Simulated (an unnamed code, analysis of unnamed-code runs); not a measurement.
# Charge state 0 of N_O in Al2O3 (R-3c)

Aim: the structure, spin and electronic states of N_O in Al2O3 (R-3c) with charge 0. The model is a cell of 80 host atoms with 1 O taken out and 1 N put in.

Main program and level: unnamed code; plane-wave PAW DFT, PBE; relaxation and single points of a defect supercell.

Most raw output is cut from this account.

**1. The starting structure**

The cell holds 80 atoms: 32 Al, 47 O and 1 N. Cell: a = 10.361 Å, b = 10.361 Å, c = 10.361 Å, α = 55.3°, β = 55.3°, γ = 55.3°. It derives from Al2O3 (space group R-3c). Nearest the centre at fractional (0.625, 0.278, 0.472): N49 at 0.00 Å, Al2 at 1.87 Å, Al41 at 1.87 Å, Al53 at 1.99 Å, Al54 at 1.99 Å, O16 at 2.55 Å, O80 at 2.55 Å, O18 at 2.65 Å.

Known beforehand: the electronic dielectric constant, (3.29, 3.29, 3.26), and the static one, (9.66, 9.66, 11.75), from a response run on this crystal (DFPT, PBEsol) at that run's own cell.

The cell's shortest repeat is 9.6 Å.

Spin is on, and the cell's moment is fixed at 1 μB.

**2. Relaxing the atoms, PBE**

Each atom starts 0.05 Å or so off its site in a random direction: a symmetric start keeps its symmetry, and would miss off-centre moves and Jahn–Teller distortions. Forces are taken at the zone centre alone. The electron count is odd, so at least one spin is unpaired; this run locks the moment at 1 μB.

The input, q0_M1.relax_smeared/input.yaml:

```yaml
crystal:
  lattice:
    - [4.80788353, 2.77583285, 8.7484142]
    - [-4.80788353, 2.77583285, 8.7484142]
    - [0.0, -5.5516657, 8.7484142]
  atoms:
    - { symbol: Al, position: [0.32394385, 0.32394385, 0.32394385] }
    - { symbol: Al, position: [0.42605615, 0.42605615, 0.42605615] }
    - { symbol: Al, position: [0.07394385, 0.07394385, 0.07394385] }
    - { symbol: Al, position: [0.17605615, 0.17605615, 0.17605615] }
    - { symbol: O, position: [0.22192543, 0.02807457, 0.375] }
    - { symbol: O, position: [0.47192543, 0.125, 0.27807457] }
    - { symbol: O, position: [0.02807457, 0.375, 0.22192543] }
    - { symbol: O, position: [0.375, 0.22192543, 0.02807457] }
    - { symbol: O, position: [0.125, 0.27807457, 0.47192543] }
    - { symbol: O, position: [0.27807457, 0.47192543, 0.125] }
    - { symbol: Al, position: [0.32394385, 0.32394385, 0.82394385] }
    - { symbol: Al, position: [0.42605615, 0.42605615, 0.92605615] }
    - { symbol: Al, position: [0.07394385, 0.07394385, 0.57394385] }
    - { symbol: Al, position: [0.17605615, 0.17605615, 0.67605615] }
    - { symbol: O, position: [0.22192543, 0.02807457, 0.875] }
    - { symbol: O, position: [0.47192543, 0.125, 0.77807457] }
    - { symbol: O, position: [0.02807457, 0.375, 0.72192543] }
    - { symbol: O, position: [0.375, 0.22192543, 0.52807457] }
    - { symbol: O, position: [0.125, 0.27807457, 0.97192543] }
    - { symbol: O, position: [0.27807457, 0.47192543, 0.625] }
    - { symbol: Al, position: [0.32394385, 0.82394385, 0.32394385] }
    - { symbol: Al, position: [0.42605615, 0.92605615, 0.42605615] }
    - { symbol: Al, position: [0.07394385, 0.57394385, 0.07394385] }
    - { symbol: Al, position: [0.17605615, 0.67605615, 0.17605615] }
    - { symbol: O, position: [0.22192543, 0.52807457, 0.375] }
    - { symbol: O, position: [0.47192543, 0.625, 0.27807457] }
    - { symbol: O, position: [0.02807457, 0.875, 0.22192543] }
    - { symbol: O, position: [0.375, 0.72192543, 0.02807457] }
    - { symbol: O, position: [0.125, 0.77807457, 0.47192543] }
    - { symbol: O, position: [0.27807457, 0.97192543, 0.125] }
    - { symbol: Al, position: [0.32394385, 0.82394385, 0.82394385] }
    - { symbol: Al, position: [0.42605615, 0.92605615, 0.92605615] }
    - { symbol: Al, position: [0.07394385, 0.57394385, 0.57394385] }
    - { symbol: Al, position: [0.17605615, 0.67605615, 0.67605615] }
    - { symbol: O, position: [0.22192543, 0.52807457, 0.875] }
    - { symbol: O, position: [0.47192543, 0.625, 0.77807457] }
    - { symbol: O, position: [0.02807457, 0.875, 0.72192543] }
    - { symbol: O, position: [0.375, 0.72192543, 0.52807457] }
    - { symbol: O, position: [0.125, 0.77807457, 0.97192543] }
    - { symbol: O, position: [0.27807457, 0.97192543, 0.625] }
    - { symbol: Al, position: [0.82394385, 0.32394385, 0.32394385] }
    - { symbol: Al, position: [0.92605615, 0.42605615, 0.42605615] }
    - { symbol: Al, position: [0.57394385, 0.07394385, 0.07394385] }
    - { symbol: Al, position: [0.67605615, 0.17605615, 0.17605615] }
    - { symbol: O, position: [0.72192543, 0.02807457, 0.375] }
    - { symbol: O, position: [0.97192543, 0.125, 0.27807457] }
    - { symbol: O, position: [0.52807457, 0.375, 0.22192543] }
    - { symbol: O, position: [0.875, 0.22192543, 0.02807457] }
    - { symbol: "N", position: [0.625, 0.27807457, 0.47192543] }
    - { symbol: O, position: [0.77807457, 0.47192543, 0.125] }
    - { symbol: Al, position: [0.82394385, 0.32394385, 0.82394385] }
    - { symbol: Al, position: [0.92605615, 0.42605615, 0.92605615] }
    - { symbol: Al, position: [0.57394385, 0.07394385, 0.57394385] }
    - { symbol: Al, position: [0.67605615, 0.17605615, 0.67605615] }
    - { symbol: O, position: [0.72192543, 0.02807457, 0.875] }
    - { symbol: O, position: [0.97192543, 0.125, 0.77807457] }
    - { symbol: O, position: [0.52807457, 0.375, 0.72192543] }
    - { symbol: O, position: [0.875, 0.22192543, 0.52807457] }
    - { symbol: O, position: [0.625, 0.27807457, 0.97192543] }
    - { symbol: O, position: [0.77807457, 0.47192543, 0.625] }
    - { symbol: Al, position: [0.82394385, 0.82394385, 0.32394385] }
    - { symbol: Al, position: [0.92605615, 0.92605615, 0.42605615] }
    - { symbol: Al, position: [0.57394385, 0.57394385, 0.07394385] }
    - { symbol: Al, position: [0.67605615, 0.67605615, 0.17605615] }
    - { symbol: O, position: [0.72192543, 0.52807457, 0.375] }
    - { symbol: O, position: [0.97192543, 0.625, 0.27807457] }
    - { symbol: O, position: [0.52807457, 0.875, 0.22192543] }
    - { symbol: O, position: [0.875, 0.72192543, 0.02807457] }
    - { symbol: O, position: [0.625, 0.77807457, 0.47192543] }
    - { symbol: O, position: [0.77807457, 0.97192543, 0.125] }
    - { symbol: Al, position: [0.82394385, 0.82394385, 0.82394385] }
    - { symbol: Al, position: [0.92605615, 0.92605615, 0.92605615] }
    - { symbol: Al, position: [0.57394385, 0.57394385, 0.57394385] }
    - { symbol: Al, position: [0.67605615, 0.67605615, 0.67605615] }
    - { symbol: O, position: [0.72192543, 0.52807457, 0.875] }
    - { symbol: O, position: [0.97192543, 0.625, 0.77807457] }
    - { symbol: O, position: [0.52807457, 0.875, 0.72192543] }
    - { symbol: O, position: [0.875, 0.72192543, 0.52807457] }
    - { symbol: O, position: [0.625, 0.77807457, 0.97192543] }
    - { symbol: O, position: [0.77807457, 0.97192543, 0.625] }
  host:
    repeats: [2, 2, 2]
    atoms:
      - { symbol: Al, position: [0.64788771, 0.64788771, 0.64788771] }
      - { symbol: Al, position: [0.85211229, 0.85211229, 0.85211229] }
      # ... 8 more atoms of the perfect host
basis:
  ecutwfc: 420
  xc_grid: 2
hamiltonian:
  xc: pbe
  pseudopotentials: { kind: paw, paw: { folder: soft_1 } }
kpoints:
  mp_grid: { grid: [1, 1, 1] }
magnetization:
  spin_polarized: true
  initial_magnetization: 1
  spin_locking: { lock_magnetization: hard }
scf:
  occupations: { method: fermi_dirac, width: 0.01 }
  max_iter: 100
output:
  forces: true
  charged_corrections:
    epsilon: [3.29, 3.29, 3.26]
    static_epsilon: [9.66, 9.66, 11.75]
    defect_position: [0.625, 0.278075, 0.471925]
relax:
  f_tol: 0.01
  max_steps: 80
  random_displacement: { amplitude: 0.05, seed: 6536 }
checkpoint:
  write: "../q0_M1.relax_smeared.run"
  compress: false
  write_wavefunctions: true
  write_every: 100000
```

Run with:

```sh
dft run input.yaml --threads 4 --pin off --max-ram 11304MiB --backend cpu --events-out ev --progress --plain --runs-dir out
```

Wall time 59 s (4 threads of Arm Neoverse V1, shared host); peak memory 1.5 GiB.

The steps of the relaxation:

| step | energy less that of the first step (eV) | largest force component (eV/Å) |
| --- | --- | --- |
| 1 | 0.0000 | 1.6565 |
| 2 | -1.2501 | 0.9775 |
| 3 | -1.9276 | 0.0896 |
| 4 | -1.9313 | 0.0144 |
| 5 | -1.9314 | 0.0065 |

The atoms that moved most (Å, from the sites as typed, ahead of the random displacement, the mean shift of all atoms taken out):

```
atom      dx      dy      dz  length
Al53  -0.038  -0.046   0.007   0.060
Al54   0.059   0.010  -0.007   0.060
 O45  -0.036  -0.008   0.041   0.055
 O57   0.025   0.027  -0.041   0.055
 Al2  -0.031   0.017  -0.031   0.047
Al41   0.000   0.035   0.030   0.047
 O58   0.021   0.005   0.031   0.038
 O18  -0.015  -0.016  -0.031   0.038
```

The largest force component ends at 0.0065 eV/Å, within the tolerance of 0.01 eV/Å. The energy fell by 1.93 eV, counted from the randomly displaced start.

Neighbours of N49 at the end:

```
atom  distance (Å)
 Al2         1.898
Al41         1.898
Al54         2.030
Al53         2.030
 O80         2.618
 O16         2.618
 O18         2.692
 O58         2.692
 O45         2.709
 O57         2.709
```

**3. Single point**

This run also reports how far each state near the gap is spread, and the spin density at the nuclei.

The input, q0_M1.point/input.yaml:

```yaml
crystal:
  checkpoint: "../q0_M1.relax_smeared.run"
  host: checkpoint
basis:
  ecutwfc: 420
  xc_grid: 2
hamiltonian:
  xc: pbe
  pseudopotentials: { kind: paw, paw: { folder: soft_1 } }
kpoints:
  mp_grid: { grid: [1, 1, 1] }
magnetization:
  spin_polarized: true
  initial_magnetization: 1
  spin_locking: { lock_magnetization: hard }
scf:
  occupations: { method: fermi_dirac, width: 0.01 }
  max_iter: 100
output:
  forces: true
  eigenvalues: true
  charged_corrections:
    epsilon: [3.29, 3.29, 3.26]
    static_epsilon: [9.66, 9.66, 11.75]
    defect_position: [0.625, 0.278075, 0.471925]
  eigenstates: { localisation: true }
  populations: true
  efg: {}
checkpoint:
  read: "../q0_M1.relax_smeared.run"
  write: "../q0_M1.point.run"
  compress: false
  write_wavefunctions: false
  write_every: 100000
```

The job ended after 18 s (4 threads; peak memory 1.3 GiB).

States next to the filling edge at the first k-point, on the run's own zero (eigenstates.tsv). The participation number counts the atoms that a state is spread over, of 80; bands count from 0.

| spin | band | energy (eV) | occupation | participation | largest share on | share |
| --- | --- | --- | --- | --- | --- | --- |
| down | 185 | 7.113 | 1.00 | 27.5 | O37 | 0.08 |
| down | 186 | 7.220 | 1.00 | 39.5 | O35 | 0.06 |
| down | 187 | 7.227 | 1.00 | 40.8 | O9 | 0.04 |
| down | 188 | 7.277 | 1.00 | 49.1 | O38 | 0.03 |
| down | 189 | 7.571 | 1.00 | 10.9 | N49 | 0.26 |
| down | 190 | 7.843 | 1.00 | 5.1 | N49 | 0.42 |
| down | 191 | 9.012 | 0.00 | 2.3 | N49 | 0.65 |
| down | 192 | 13.266 | 0.00 | 79.4 | O36 | 0.01 |
| down | 193 | 15.726 | 0.00 | 64.5 | O27 | 0.02 |
| down | 194 | 15.769 | 0.00 | 63.3 | O19 | 0.02 |
| down | 195 | 16.297 | 0.00 | 76.4 | Al11 | 0.02 |
| up | 186 | 7.187 | 1.00 | 35.7 | O27 | 0.06 |
| up | 187 | 7.213 | 1.00 | 39.5 | O9 | 0.04 |
| up | 188 | 7.240 | 1.00 | 42.5 | N49 | 0.06 |
| up | 189 | 7.420 | 1.00 | 14.2 | N49 | 0.23 |
| up | 190 | 7.526 | 1.00 | 8.8 | N49 | 0.30 |
| up | 191 | 7.639 | 1.00 | 7.0 | N49 | 0.34 |
| up | 192 | 13.255 | 0.00 | 79.5 | O36 | 0.01 |
| up | 193 | 15.711 | 0.00 | 64.6 | O27 | 0.02 |
| up | 194 | 15.759 | 0.00 | 63.6 | O19 | 0.02 |
| up | 195 | 16.289 | 0.00 | 76.9 | Al11 | 0.02 |
| up | 196 | 16.458 | 0.00 | 54.6 | Al61 | 0.04 |

Under PBE at the zone centre alone, the highest filled state is spin down, spread over 5 of 80 atoms, and the lowest empty one, 1.17 eV above it, is spin down, spread over 2 of 80 atoms.

Valence electrons by atom (Löwdin), nearest atoms first, with the excess over far atoms of the same element, which can also hold differences between inequivalent host sites (the log counts sites from 0):

```
atom  distance from the centre (Å)  electrons  excess
 N49                          0.03      5.726       -
Al41                          1.91      1.771   0.046
 Al2                          1.92      1.771   0.046
Al54                          2.00      1.749   0.025
Al53                          2.01      1.749   0.025
 O80                          2.59      6.790   0.001
 O16                          2.59      6.790   0.001
 O58                          2.68      6.792   0.003
```

The largest moments in the atoms' spheres: N49 0.54, O45 0.04, O57 0.04, O20 0.01, O46 0.01, O65 0.01 μB.

Contact couplings A = (2/3) μ0 ge μB gN μN ρs / (2S h), for each element's most abundant magnetic isotope:

| atom | isotope | distance from the centre (Å) | contact spin density (e/Å³) | A (MHz) |
| --- | --- | --- | --- | --- |
| Al41 | 27Al | 1.91 | -0.104 | -17.9 |
| Al2 | 27Al | 1.92 | -0.104 | -17.9 |
| N49 | 14N | 0.03 | 0.325 | 15.6 |
| O45 | 17O | 2.70 | 0.121 | -10.8 |
| O57 | 17O | 2.70 | 0.121 | -10.8 |
| Al53 | 27Al | 2.01 | 0.0290 | 5.0 |
| Al54 | 27Al | 2.00 | 0.0289 | 5.0 |
| Al12 | 27Al | 4.73 | 0.0242 | 4.2 |
| Al61 | 27Al | 4.73 | 0.0242 | 4.2 |
| O20 | 17O | 2.90 | 0.0194 | -1.7 |

**4. One more run at this charge**

The same structure is run with another model, to see what that does to the forces and levels; the change is named below.

The input, q0_M1.try0/input.yaml:

```yaml
crystal:
  lattice:
    - [4.80788353, 2.77583285, 8.7484142]
    - [-4.80788353, 2.77583285, 8.7484142]
    - [0.0, -5.5516657, 8.7484142]
  atoms:
    - { symbol: Al, position: [0.32291095, 0.32258582, 0.32475236] }
    - { symbol: Al, position: [0.42246585, 0.42879687, 0.42317014] }
    - { symbol: Al, position: [0.0728797, 0.07399563, 0.07470098] }
    - { symbol: Al, position: [0.17685314, 0.17539888, 0.17570755] }
    - { symbol: O, position: [0.22254466, 0.02765456, 0.3748643] }
    - { symbol: O, position: [0.47182255, 0.12454319, 0.27825924] }
    - { symbol: O, position: [0.02918885, 0.37474901, 0.22121284] }
    - { symbol: O, position: [0.37560477, 0.22157462, 0.02772265] }
    - { symbol: O, position: [0.12472992, 0.27779529, 0.47223309] }
    - { symbol: O, position: [0.27755766, 0.47122164, 0.12555698] }
    - { symbol: Al, position: [0.32515623, 0.3222664, 0.82282029] }
    - { symbol: Al, position: [0.42517555, 0.42531582, 0.92714138] }
    - { symbol: Al, position: [0.07526099, 0.07245134, 0.57435431] }
    - { symbol: Al, position: [0.17420236, 0.17567457, 0.67756803] }
    - { symbol: O, position: [0.22039351, 0.02738757, 0.87631666] }
    - { symbol: O, position: [0.46997079, 0.12154107, 0.78259161] }
    - { symbol: O, position: [0.02690911, 0.37516154, 0.72237247] }
    - { symbol: O, position: [0.37105053, 0.22096729, 0.52921766] }
    - { symbol: O, position: [0.12516112, 0.27770428, 0.97177079] }
    - { symbol: O, position: [0.27720411, 0.47151323, 0.62498825] }
    - { symbol: Al, position: [0.32319246, 0.82396761, 0.32439137] }
    - { symbol: Al, position: [0.42636286, 0.92548007, 0.42611292] }
    - { symbol: Al, position: [0.07420772, 0.57354125, 0.07388269] }
    - { symbol: Al, position: [0.17525056, 0.67614227, 0.17647918] }
    - { symbol: O, position: [0.22027236, 0.528817, 0.37527051] }
    - { symbol: O, position: [0.4702206, 0.62735294, 0.27630493] }
    - { symbol: O, position: [0.02635764, 0.87544387, 0.22294712] }
    - { symbol: O, position: [0.37428797, 0.72122593, 0.02877491] }
    - { symbol: O, position: [0.12429025, 0.77825872, 0.47231971] }
    - { symbol: O, position: [0.27705234, 0.97144598, 0.12618307] }
    - { symbol: Al, position: [0.32348074, 0.82321844, 0.82427876] }
    - { symbol: Al, position: [0.42464078, 0.92407596, 0.92876251] }
    - { symbol: Al, position: [0.07260442, 0.5743157, 0.57462303] }
    - { symbol: Al, position: [0.17657866, 0.6753143, 0.67603248] }
    - { symbol: O, position: [0.22309404, 0.52707207, 0.87458442] }
    - { symbol: O, position: [0.47145977, 0.62360765, 0.778218] }
    - { symbol: O, position: [0.02906225, 0.87370521, 0.72263567] }
    - { symbol: O, position: [0.37559795, 0.72083993, 0.52793823] }
    - { symbol: O, position: [0.12472778, 0.77746131, 0.97256217] }
    - { symbol: O, position: [0.27778765, 0.9704501, 0.62557797] }
    - { symbol: Al, position: [0.82700681, 0.32683306, 0.32122296] }
    - { symbol: Al, position: [0.92654375, 0.4252622, 0.42744606] }
    - { symbol: Al, position: [0.5740672, 0.07361682, 0.07409001] }
    - { symbol: Al, position: [0.67515237, 0.17622299, 0.17726598] }
    - { symbol: O, position: [0.71900178, 0.03253663, 0.37786374] }
    - { symbol: O, position: [0.97225629, 0.12503082, 0.27851147] }
    - { symbol: O, position: [0.52650224, 0.37588491, 0.22013429] }
    - { symbol: O, position: [0.87385695, 0.22207969, 0.02918905] }
    - { symbol: "N", position: [0.62472621, 0.28160141, 0.4684328] }
    - { symbol: O, position: [0.77924499, 0.47371515, 0.12266722] }
    - { symbol: Al, position: [0.82309279, 0.32390919, 0.82454606] }
    - { symbol: Al, position: [0.92626106, 0.42563793, 0.92605383] }
    - { symbol: Al, position: [0.56717701, 0.07507664, 0.58013937] }
    - { symbol: Al, position: [0.68228279, 0.16990619, 0.67493355] }
    - { symbol: O, position: [0.72283638, 0.02675061, 0.87608532] }
[... 5 lines left out ...]
    - { symbol: Al, position: [0.82428795, 0.82287152, 0.32470607] }
    - { symbol: Al, position: [0.92429843, 0.92720824, 0.42774724] }
    - { symbol: Al, position: [0.57431178, 0.57387888, 0.07364783] }
    - { symbol: Al, position: [0.67514716, 0.67636455, 0.17615179] }
[... 4 lines left out ...]
    - { symbol: O, position: [0.62488962, 0.77884048, 0.47205171] }
    - { symbol: O, position: [0.77799889, 0.97180079, 0.12642023] }
    - { symbol: Al, position: [0.82481154, 0.82127249, 0.82594953] }
    - { symbol: Al, position: [0.9259772, 0.92574705, 0.92680679] }
    - { symbol: Al, position: [0.57429494, 0.57276412, 0.57380703] }
    - { symbol: Al, position: [0.67538816, 0.67593442, 0.67640995] }
    - { symbol: O, position: [0.72109721, 0.5282636, 0.87501821] }
    - { symbol: O, position: [0.9724004, 0.62384818, 0.77857117] }
    - { symbol: O, position: [0.52662673, 0.87393383, 0.72327702] }
    - { symbol: O, position: [0.87385019, 0.7223033, 0.52844736] }
    - { symbol: O, position: [0.62472923, 0.77796397, 0.97206014] }
    - { symbol: O, position: [0.7794837, 0.96745314, 0.62846644] }
  host:
    repeats: [2, 2, 2]
    atoms:
      - { symbol: Al, position: [0.64788771, 0.64788771, 0.64788771] }
      - { symbol: Al, position: [0.85211229, 0.85211229, 0.85211229] }
      # ... 8 more atoms of the perfect host
basis:
  ecutwfc: 420
  xc_grid: 2
hamiltonian:
  xc: pbe
  dispersion: d4
  pseudopotentials: { kind: paw, paw: { folder: soft_1 } }
kpoints:
  mp_grid: { grid: [1, 1, 1] }
magnetization:
  spin_polarized: true
  initial_magnetization: 1
  spin_locking: { lock_magnetization: hard }
scf:
  occupations: { method: fermi_dirac, width: 0.01 }
  max_iter: 100
output:
  forces: true
  eigenvalues: true
  charged_corrections:
    epsilon: [3.29, 3.29, 3.26]
    static_epsilon: [9.66, 9.66, 11.75]
    defect_position: [0.625, 0.278075, 0.471925]
accuracy: low
```

Wall time 21 s (4 threads); peak memory 1.4 GiB; 80 s of CPU time.

The run converged with other settings, drawn as a test and not checked for convergence; the results below rest on the first set.

What was changed: accuracy = "low" and hamiltonian.dispersion = "d4".

From the caveats of place-levels on the PBE run of this state at the zone centre alone, each cut to its opening words:

- charge 0 (1 μB): its only k-point is the zone centre, where a defect's energies can be off by tenths of an eV or more
- charge 0 (1 μB): flagged: stability check not made

**5. What came out**

| Property | Result |
| --- | --- |
| charge | 0 |
| total moment | 1.00 μB, locked in the input |
| energy gained in the first finished relaxation of this state as set up | 1.93 eV, from the randomly displaced start |
| largest displacement from the ideal sites | 0.06 Å |
| neighbours of N49 | Al 1.90, Al 1.90, Al 2.03, Al 2.03, O 2.62, O 2.62 Å |
| move of N49 off its site | 0.04 Å |
| highest filled state at the first k-point | spin down, spread over 5 of 80 atoms |
| lowest empty state at the first k-point | 1.17 eV above it, spin down, spread over 2 of 80 atoms |
| largest moment in an atom's sphere | 0.54 μB on N49 |
| largest contact hyperfine coupling | -17.9 MHz (27Al, Al41) |

At charge 0 the cell relaxes by 1.93 eV from its start (a figure that depends in part on that start) in its first finished relaxation; after the last one (PBE) atoms stand up to 0.06 Å from the ideal sites; at the first k-point the highest filled state is spread over 5 of 80 atoms and the lowest empty one lies 1.17 eV above it. place-levels (PBE) holds charge 0 at 1 μB, and puts (+1/0) at 0.40 eV above the valence top, with a gap of 5.85 eV. The energy fell by 1.931 eV from the randomly displaced start; against the sites as typed, Al53 ends farthest off, by 0.06 Å, once the mean shift is taken out. What this leaves open: sampling at the zone centre alone can move energies of charged and open-shell states by tenths of an eV or more in cells of this size; PBE makes the gap too small and tends to spread out bound carriers.

[Logs are printed without paths, hosts, clocks, repeated set-up lines and the standing remarks that a program may print on its own settings, such as how far it seeks lower states.]

[Hosts, paths, dates, database ids (printed as entryN), source tags and the programs' standing remarks are cut or masked in the printed files.]

[A defect's name tells the site on which it was built; relaxed atoms can leave that site.]

[For some hosts the program warned that the k-mesh of the response run may be too coarse for force constants and the static dielectric constant; such warnings are not shown here.]
